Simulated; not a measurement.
## The vacancy V_Ga in GaN (P6_3mc) at charge −3

Aim: the structure, spin and electronic states of V_Ga in GaN (P6_3mc) with charge −3. The model is a cell of 72 host atoms with 1 Ga taken out.

Calculated with an electronic-structure code; plane-wave PAW DFT, r2SCAN and PBEsol; relaxation and single points of a defect supercell at fixed charge in a uniform background.

### Step 1. The starting structure

The cell holds 71 atoms: 35 Ga and 36 N. Its edges and angles: a = 9.550 Å, b = 9.550 Å, c = 10.368 Å, α = 90.0°, β = 90.0°, γ = 120.0°. It derives from GaN (space group P6_3mc). Nearest the centre at fractional (0.444, 0.556, 0.500): N11 at 1.95 Å, N42 at 1.95 Å, N34 at 1.95 Å, N39 at 1.95 Å, Ga44 at 3.18 Å, Ga13 at 3.18 Å, Ga36 at 3.18 Å, Ga9 at 3.18 Å. The cell carries charge −3.

Structure file:

```xyz
71
Lattice="9.5498 0.0000 0.0000 -4.7749 8.2704 0.0000 0.0000 0.0000 10.3677" Properties=species:S:1:pos:R:3 pbc="T T T"
Ga    1.5916    0.9189    2.5873
Ga    0.0000    1.8379    5.1792
N     1.5916    0.9189    4.5405
N     0.0000    1.8379    1.9486
Ga    1.5916    0.9189    7.7711
Ga    0.0000    1.8379   10.3630
N     1.5916    0.9189    9.7243
N     0.0000    1.8379    7.1324
Ga    0.0000    3.6757    2.5873
Ga   -1.5916    4.5947    5.1792
N     0.0000    3.6757    4.5405
N    -1.5916    4.5947    1.9486
Ga    0.0000    3.6757    7.7711
Ga   -1.5916    4.5947   10.3630
N     0.0000    3.6757    9.7243
N    -1.5916    4.5947    7.1324
Ga   -1.5916    6.4325    2.5873
Ga   -3.1833    7.3515    5.1792
N    -1.5916    6.4325    4.5405
N    -3.1833    7.3515    1.9486
Ga   -1.5916    6.4325    7.7711
Ga   -3.1833    7.3515   10.3630
N    -1.5916    6.4325    9.7243
N    -3.1833    7.3515    7.1324
Ga    4.7749    0.9189    2.5873
Ga    3.1833    1.8379    5.1792
N     4.7749    0.9189    4.5405
N     3.1833    1.8379    1.9486
Ga    4.7749    0.9189    7.7711
Ga    3.1833    1.8379   10.3630
N     4.7749    0.9189    9.7243
N     3.1833    1.8379    7.1324
Ga    3.1833    3.6757    2.5873
N     3.1833    3.6757    4.5405
N     1.5916    4.5947    1.9486
Ga    3.1833    3.6757    7.7711
Ga    1.5916    4.5947   10.3630
N     3.1833    3.6757    9.7243
N     1.5916    4.5947    7.1324
Ga    1.5916    6.4325    2.5873
Ga    0.0000    7.3515    5.1792
N     1.5916    6.4325    4.5405
N     0.0000    7.3515    1.9486
Ga    1.5916    6.4325    7.7711
Ga    0.0000    7.3515   10.3630
N     1.5916    6.4325    9.7243
N     0.0000    7.3515    7.1324
Ga    7.9582    0.9189    2.5873
Ga    6.3665    1.8379    5.1792
N     7.9582    0.9189    4.5405
N     6.3665    1.8379    1.9486
Ga    7.9582    0.9189    7.7711
Ga    6.3665    1.8379   10.3630
N     7.9582    0.9189    9.7243
N     6.3665    1.8379    7.1324
Ga    6.3665    3.6757    2.5873
Ga    4.7749    4.5947    5.1792
N     6.3665    3.6757    4.5405
N     4.7749    4.5947    1.9486
Ga    6.3665    3.6757    7.7711
Ga    4.7749    4.5947   10.3630
N     6.3665    3.6757    9.7243
N     4.7749    4.5947    7.1324
Ga    4.7749    6.4325    2.5873
Ga    3.1833    7.3515    5.1792
N     4.7749    6.4325    4.5405
N     3.1833    7.3515    1.9486
Ga    4.7749    6.4325    7.7711
Ga    3.1833    7.3515   10.3630
N     4.7749    6.4325    9.7243
N     3.1833    7.3515    7.1324
```

Known beforehand: the electronic dielectric constant, (5.83, 5.83, 6.02), and the static one, (10.10, 10.10, 11.19), computed on the host (DFPT, PBEsol, on the r2SCAN cell), and a cell off the functional's own equilibrium shifts the ionic part.

The cell's shortest repeat is 9.5 Å.

### Step 2. Geometry, r2SCAN

Each atom starts 0.05 Å or so off its site in a random direction: a symmetric start keeps its symmetry, and would miss off-centre moves and Jahn–Teller distortions. Forces are taken at one point at (¼, ¼, ¼). The cell holds 3 electrons more than the neutral one, with a uniform background that keeps it neutral on the whole.

File qm3.relax/input.yaml:

```yaml
crystal:
  lattice:
    - [3.18327254, 0.0, 0.0]
    - [-1.59163627, 2.75679489, 0.0]
    - [0.0, 0.0, 5.18383161]
  atoms:
    - { symbol: Ga, position: [0.66666667, 0.33333333, 0.49910624] }
    - { symbol: Ga, position: [0.33333333, 0.66666667, 0.99910624] }
    - { symbol: "N", position: [0.66666667, 0.33333333, 0.87589376] }
    - { symbol: "N", position: [0.33333333, 0.66666667, 0.37589376] }
  supercell: [3, 3, 2]
  defects: [{ vacancy: 33 }]
total_charge: -3
basis:
  ecutwfc: 500
  xc_grid: 2
hamiltonian:
  xc: r2scan
  pseudopotentials: { kind: paw, paw: { folder: soft_1 } }
kpoints:
  mp_grid: { grid: [1, 1, 1], shift: [0.25, 0.25, 0.25] }
scf:
  occupations: { method: fixed }
  max_iter: 100
output:
  forces: true
  charged_corrections: { epsilon: [5.83, 5.83, 6.02], static_epsilon: [10.1, 10.1, 11.19] }
relax:
  f_tol: 0.02
  max_steps: 80
  random_displacement: { amplitude: 0.05, seed: 3550 }
checkpoint:
  write: "../qm3.relax.run"
  compress: false
  write_wavefunctions: true
  write_every: 100000
```

Command:

```console
$ dft run input.yaml --threads 8 --pin off --max-ram 15073MiB --backend cpu --events-out ev --progress --plain --runs-dir out
```

Numbers of over 12 decimals in the logs are rounded to 6 here.

Log:

```text
[... repeated set-up lines and file paths are left out, and long positions are rounded to six places ...]
Engine: dft, aarch64-unknown-linux-gnu
Pseudopotentials: kind: paw
Pseudopotential: Ga, paw, valence charge 13, recommended cutoff 500 eV (meta_gga), soft_1/Ga.paw
Pseudopotential: N, paw, valence charge 5, recommended cutoff 500 eV (meta_gga), soft_1/N.paw
Functional definition: r2SCAN
  parameter k0 = 0.174
  parameter k1 = 0.065
  parameter a1 = 4.9479
  exchange = r2scan_x(k0 = k0, k1 = k1, a1 = a1)
  correlation = r2scan_c
Crystal: 71 atoms, lattice volume = 818.845 Å³
Basis set: ecut = 500 eV, 20899 PW (Γ), exchange–correlation on 144×144×160 points (8 copies of the dense FFT grid, shifted against one another)
Bands: 390, of which v1, the nominal top of the filled ones, is band 319 counted from 1 (318 counted from 0)
Symmetry: 1 space group operations
k-points: 1
Non-local potential: Ga, projectors of the file, l = 0: 2, l = 1: 2, l = 2: 3, l = 3: 1
Non-local potential: N, projectors of the file, l = 0: 2, l = 1: 2, l = 2: 1
PAW form: soft (Blöchl's): semilocal exchange-correlation on the pseudo side does not see the compensation charge
PAW frozen core: Ga, regenerated for the run's functional (the file was generated under x = pbe(κ = 0.804, μ = 0.219515), c = pbe(β = 0.066725))
PAW frozen core: N, regenerated for the run's functional (the file was generated under x = pbe(κ = 0.804, μ = 0.219515), c = pbe(β = 0.066725))
PAW one-centre angular grid: Ga, 590 points (default); XC on 160 Gauss nodes
PAW one-centre angular grid: N, 302 points (default); XC on 160 Gauss nodes
Initial density: superposition of atomic densities (chi_scale 0.1, normalization cell, long waves kept (reshape's long-wave potential 0.27 eV rms))
Initial wavefunctions: pseudopotential atomic-orbital guess
Functional: x = r2scan, c = r2scan; τ floored in thin density (d = 2e-4 eV/Å³)
SCF iter   1: F=—  HF=-146531.924896 eV  |F-HF|=—  |Δ(HF+E_count)|=         —  Δρ=1.02e-1  dr2=8.12e1  dr2_τ=1.02e1  ethr=3.10e-3  ⟨swp⟩=4.0  Hψ=1027  notcnv=0  defer=67
preconditioner: auto → Resta (q_TF=auto, 2.617 Å⁻¹)  ε∞=4.5  [insulator: Δε(μ)=2.951 eV  Ē_g=17.421 eV  n_scr=236 (ndim 8)  ℏωp=32.8 eV  f_vac=0.001  ε∞_Penn≈4.5]
SCF iter   2: F=—  HF=-146517.961866 eV  |F-HF|=—  |Δ(HF+E_count)|=    1.40e1  Δρ=4.75e-2  dr2=1.06e1  dr2_τ=1.33e0  ethr=3.10e-3  ⟨swp⟩=3.0  Hψ=752  notcnv=0  defer=69
SCF iter   3: F=—  HF=-146520.067308 eV  |F-HF|=—  |Δ(HF+E_count)|=    2.11e0  Δρ=1.77e-2  dr2=1.95e0  dr2_τ=1.38e-1  ethr=1.66e-3  ⟨swp⟩=2.0  Hψ=429  notcnv=0  defer=68
SCF iter   4: F=—  HF=-146520.156073 eV  |F-HF|=—  |Δ(HF+E_count)|=   8.88e-2  Δρ=4.97e-3  dr2=2.38e-1  dr2_τ=2.82e-2  ethr=3.06e-4  ⟨swp⟩=2.0  Hψ=525  notcnv=0  defer=69
SCF iter   5: F=—  HF=-146520.103861 eV  |F-HF|=—  |Δ(HF+E_count)|=   5.22e-2  Δρ=2.10e-3  dr2=2.48e-2  dr2_τ=1.44e-3  ethr=3.73e-5  ⟨swp⟩=2.0  Hψ=715  notcnv=0  defer=69
SCF iter   6: F=—  HF=-146520.118291 eV  |F-HF|=—  |Δ(HF+E_count)|=   1.44e-2  Δρ=6.13e-4  dr2=2.91e-3  dr2_τ=2.00e-4  ethr=3.89e-6  ⟨swp⟩=2.0  Hψ=621  notcnv=0  defer=69
SCF iter   7: F=—  HF=-146520.118264 eV  |F-HF|=—  |Δ(HF+E_count)|=   2.67e-5  Δρ=1.85e-4  dr2=3.36e-4  dr2_τ=2.75e-5  ethr=4.57e-7  ⟨swp⟩=2.0  Hψ=641  notcnv=0  defer=69
SCF iter   8: F=—  HF=-146520.118203 eV  |F-HF|=—  |Δ(HF+E_count)|=   6.14e-5  Δρ=5.11e-5  dr2=1.91e-5  dr2_τ=9.25e-7  ethr=5.27e-8  ⟨swp⟩=2.0  Hψ=643  notcnv=0  defer=69
SCF iter   9: F=-146520.118218 eV  HF=-146520.118223 eV  |F-HF|=4.91e-6  |Δ(HF+E_count)|=   2.01e-5  Δρ=2.98e-5  dr2=8.11e-6  dr2_τ=8.50e-7  ethr=1.57e-9  ⟨swp⟩=4.0  Hψ=1196  notcnv=0
SCF 1 converged in 9 iterations: F = -146520.118218 eV  dr2 = 8.11e-6
  greatest PAW one-centre occupation: 0.995 electrons in one spin orbital (limit 2), on the Ga atom at site 25 (counted from 0), in its partial waves of l = 2
relax step   1: F+E_penalty+E_count = -146520.11821796 eV  Δ(F+E_penalty+E_count) = +0.000e0 eV  max|allowed force component| = 2.999e0 eV/Å  Δτ_max = 0.0000 Å  (9 SCF iters, dr2 threshold 1.00e-5 eV, accepted)
[... the SCF cycles and remarks between the steps are left out from here to the last step ...]
relax step   2: F+E_penalty+E_count = -146523.19098248 eV  Δ(F+E_penalty+E_count) = -3.073e0 eV  max|allowed force component| = 1.264e0 eV/Å  Δτ_max = 0.1052 Å  (6 SCF iters, dr2 threshold 1.00e-4 eV, accepted)
relax step   3: F+E_penalty+E_count = -146523.82187684 eV  Δ(F+E_penalty+E_count) = -6.309e-1 eV  max|allowed force component| = 4.714e-1 eV/Å  Δτ_max = 0.2000 Å  (6 SCF iters, dr2 threshold 9.98e-5 eV, accepted)
relax step   4: F+E_penalty+E_count = -146523.95711885 eV  Δ(F+E_penalty+E_count) = -1.352e-1 eV  max|allowed force component| = 4.915e-1 eV/Å  Δτ_max = 0.1190 Å  (6 SCF iters, dr2 threshold 3.09e-5 eV, accepted)
relax step   5: F+E_penalty+E_count = -146523.99472741 eV  Δ(F+E_penalty+E_count) = -3.761e-2 eV  max|allowed force component| = 1.576e-2 eV/Å  Δτ_max = 0.0336 Å  (5 SCF iters, dr2 threshold 3.36e-5 eV, accepted)
iter 1 solved again at ethr=3.18e-9 eV; its pass at ethr=3.10e-3 eV (dr2=2.03e-5 eV) is discarded
SCF iter   1: F=—  HF=-146523.994728 eV  |F-HF|=—  |Δ(HF+E_count)|=         —  Δρ=4.76e-5  dr2=2.03e-5  dr2_τ=7.98e-7  ethr=3.18e-9  ⟨swp⟩=1.0  Hψ=988  notcnv=0  defer=65
SCF iter   2: F=—  HF=-146523.994729 eV  |F-HF|=—  |Δ(HF+E_count)|=   1.24e-6  Δρ=2.75e-5  dr2=7.72e-6  dr2_τ=1.97e-7  ethr=3.18e-9  ⟨swp⟩=2.0  Hψ=612  notcnv=0  defer=65
SCF iter   3: F=—  HF=-146523.994732 eV  |F-HF|=—  |Δ(HF+E_count)|=   2.31e-6  Δρ=1.23e-5  dr2=1.29e-6  dr2_τ=1.55e-7  ethr=1.21e-9  ⟨swp⟩=2.0  Hψ=615  notcnv=0  defer=65
SCF iter   4: F=-146523.994732 eV  HF=-146523.994732 eV  |F-HF|=1.65e-8  |Δ(HF+E_count)|=   5.36e-8  Δρ=2.84e-6  dr2=5.20e-8  dr2_τ=1.50e-9  ethr=1.57e-11  ⟨swp⟩=3.0  Hψ=1468  notcnv=0
SCF 6 converged in 4 iterations: F = -146523.994732 eV  dr2 = 5.20e-8
relax step   6: F+E_penalty+E_count = -146523.99473182 eV  Δ(F+E_penalty+E_count) = -4.406e-6 eV  max|allowed force component| = 1.646e-2 eV/Å  Δτ_max = 0.0000 Å  (4 SCF iters, accepted)
NSCF: frozen V_eff on 1 k-points
the band table was solved once a step of the walk had ended and its energy, with any forces and stress, was formed, with the checks that follow a solve (1494 applications of the Hamiltonian). They found nothing against the state; [...]
iter 1 solved again at ethr=8.18e-12 eV; its pass at ethr=3.10e-3 eV (dr2=5.22e-8 eV) is discarded
SCF iter   1: F=—  HF=-146523.994732 eV  |F-HF|=—  |Δ(HF+E_count)|=         —  Δρ=2.84e-6  dr2=5.20e-8  dr2_τ=1.50e-9  ethr=8.18e-12  ⟨swp⟩=1.0  Hψ=1084  notcnv=0
SCF iter   2: F=-146523.994732 eV  HF=-146523.994732 eV  |F-HF|=2.68e-9  |Δ(HF+E_count)|=   3.55e-9  Δρ=1.54e-6  dr2=1.93e-8  dr2_τ=3.50e-10  ethr=8.15e-12  ⟨swp⟩=3.0  Hψ=1032  notcnv=0
SCF 7 converged in 2 iterations: F = -146523.994732 eV  dr2 = 1.93e-8
NSCF: frozen V_eff on 1 k-points
the band table was solved once a step of the walk had ended and its energy, with any forces and stress, was formed, with the checks that follow a solve (1127 applications of the Hamiltonian). They found nothing against the state; [...]
SCF converged after 2 iterations
Free energy (F): -146523.994732 eV
Harris-Foulkes:  -146523.994732 eV  (|F-HF|=2.68e-9)
Internal energy: -146523.994732 eV  (E = F + TS)
E sigma→0 (E₀):  -146523.994732 eV
Fermi energy:    10.141768 eV
--- Per-component energies (eV) ---
  E_band       = -720.591493
  E_kinetic    = 8585.262362
  E_local      = -51373.479436  (includes V_loc(G=0)·N_el)
  E_nonlocal   = -1818.618767
  E_hartree    = 32240.330088
  E_xc         = -4144.017431
  E_vxc        = -5027.931987  (∫ρ·V_xc dr)
  E_paw        = -75079.025277  (= ΣΔE_a)
  E_vpaw       = -15841.711805  (= ΣTr[D̂ρ^β])
  E_aug_tail   = 0.000912  (compensation charges beyond the density's cutoff)
  E_vtau       = 275.227597  (kinetic-family band-sum trace: ∫τ·v_τ [+ j·A + Jᵃ·Aᵃ] dr)
  E_ewald      = -54910.525564
  E_core_change = -23.921620  (= ΣΔE_core)
  E_smearing   = -0.000000  (= −TS)
  E_closure    = 0.000000  (closes the sum)
  E_deformation_potential = -53.173920  (in the stress; not in F)
  Σ components = -146523.994732   (vs F -146523.994732, Δ=0.00e0)
--- Forces (eV/Å), atoms counted from 1 ---
  atom   1  Ga    -0.00231098    -0.00160922    -0.00031747
  atom   2  Ga     0.00254421    -0.01308532    -0.00436943
  [... 6 atoms left out ...]
  atom   9  Ga     0.00086565    -0.00494321    -0.00616466
  [... 1 atom left out ...]
  atom  11  N      0.00084533    -0.01019120    -0.00209038
  [... 1 atom left out ...]
  atom  13  Ga    -0.01461289    -0.00856493     0.00557188
  [... 19 atoms left out ...]
  atom  33  Ga    -0.00541822     0.00118370    -0.01097337
  atom  34  N      0.00032701     0.00018341     0.00055051
  [... 1 atom left out ...]
  atom  36  Ga     0.01512445    -0.00669821     0.00491118
  [... 2 atoms left out ...]
  atom  39  N      0.00409402     0.00139926     0.01327382
  atom  40  Ga     0.00201296    -0.00011581    -0.00276120
  [... 1 atom left out ...]
  atom  42  N      0.00164609     0.00147003    -0.00242679
  [... 1 atom left out ...]
  atom  44  Ga     0.00254444     0.01642248    -0.00106447
  [... 27 atoms left out ...]
  max |Σ_I F_I| component: 1.59e-4 eV/Å
--- Charged-cell corrections in eV (Makov–Payne, q = -3.000 e, ε = [10.100, 10.100, 11.190]) ---
  F (periodic)     = -146523.994732  (uncorrected; the corrections below are reported, never added to it)
  E_corr1          = +1.888893  (monopole, q²α_M/2ε̄L, of the cell on which ε is isotropic)
  F Makov-Payne    = -146522.105839  (F + E_corr1; no measured alignment; for a localised charge, not one spread in a band: unchecked)
  no potential alignment in this run, which stands beside a crystal: run the host's input off dft write-host-input, and read the two finished runs by dft place-levels (neither reads a slab, a wire or a sheet, whose cell leaves a vacuum)
--- Band table (eV) ---
  k-point 0: bands = ["-7.5624", "-7.3848", "-7.2808", "-7.2314", [... 382 left out ...] "18.3347", "18.4030", "18.4535", "18.6248"]
--- Relaxed structure (6 steps of the walk, 6 accepted, 0 SCFs on fresh bases) ---
  F+E_penalty+E_count = -146523.99473182 eV   max|allowed force component| = 1.646e-2 eV/Å
  atoms:
    - { symbol: Ga, position: [0.223705, 0.111627, 0.250592] }
    - { symbol: Ga, position: [0.116709, 0.229545, 0.497890] }
    [... 6 atoms left out ...]
    - { symbol: Ga, position: [0.226165, 0.445679, 0.255026] }
    [... 1 atom left out ...]
    - { symbol: N, position: [0.207676, 0.437193, 0.432979] }
    [... 1 atom left out ...]
    - { symbol: Ga, position: [0.228222, 0.446762, 0.745943] }
    [... 19 atoms left out ...]
    - { symbol: Ga, position: [0.555269, 0.445304, 0.254958] }
    - { symbol: N, position: [0.563316, 0.437192, 0.433161] }
    [... 1 atom left out ...]
    - { symbol: Ga, position: [0.553825, 0.446567, 0.745792] }
    [... 2 atoms left out ...]
    - { symbol: N, position: [0.445293, 0.555062, 0.704553] }
    - { symbol: Ga, position: [0.554895, 0.774412, 0.255029] }
    [... 1 atom left out ...]
    - { symbol: N, position: [0.563643, 0.793088, 0.432953] }
    [... 1 atom left out ...]
    - { symbol: Ga, position: [0.553665, 0.772187, 0.745928] }
    [... 27 atoms left out ...]
```

It took 90 s on 8 threads of Arm Neoverse V2, shared host; peak memory 2.8 GiB.

Step by step:

```tsv
step	energy less that of the first step (eV)	largest force component (eV/Å)
1	0.0000	2.9990
2	-3.0728	1.2638
3	-3.7037	0.4714
4	-3.8389	0.4915
5	-3.8765	0.0158
6	-3.8765	0.0165
```

The atoms that moved most (Å, from the sites as typed, ahead of the random displacement, the mean shift of all atoms taken out):

```tsv
atom	dx	dy	dz	length
N39	0.003	-0.003	0.172	0.172
N42	-0.004	0.128	-0.052	0.138
N11	-0.112	-0.058	-0.052	0.137
N34	0.101	-0.058	-0.050	0.127
Ga2	0.011	0.062	-0.017	0.065
Ga57	-0.058	-0.019	-0.018	0.063
Ga65	-0.047	-0.039	-0.018	0.063
Ga26	-0.011	0.059	-0.018	0.063
```

The largest force component ends at 0.0165 eV/Å, within the tolerance of 0.02 eV/Å. The energy fell by 3.88 eV, counted from the randomly displaced start.

The atoms nearest to the centre after the run:

```tsv
atom	distance (Å)
N11	2.076
N34	2.079
N42	2.082
N39	2.125
Ga9	3.112
Ga40	3.115
Ga13	3.118
Ga44	3.120
Ga2	3.122
Ga10	3.123
Ga41	3.125
Ga33	3.126
Ga36	3.127
Ga65	3.129
Ga26	3.132
Ga57	3.134
```

(Continued in part 2 of 2.)

[Logs are printed without paths, hosts, clocks, repeated set-up lines and the standing remarks that a program may print on its own settings, such as how far it seeks lower states.]

[Hosts, paths, dates, database ids (printed as entryN), source tags and the programs' standing remarks are cut or masked in the printed files.]

[A defect's name tells the site on which it was built; relaxed atoms can leave that site.]

[For some hosts the program warned that the k-mesh of the response run may be too coarse for force constants and the static dielectric constant; such warnings are not shown here.]
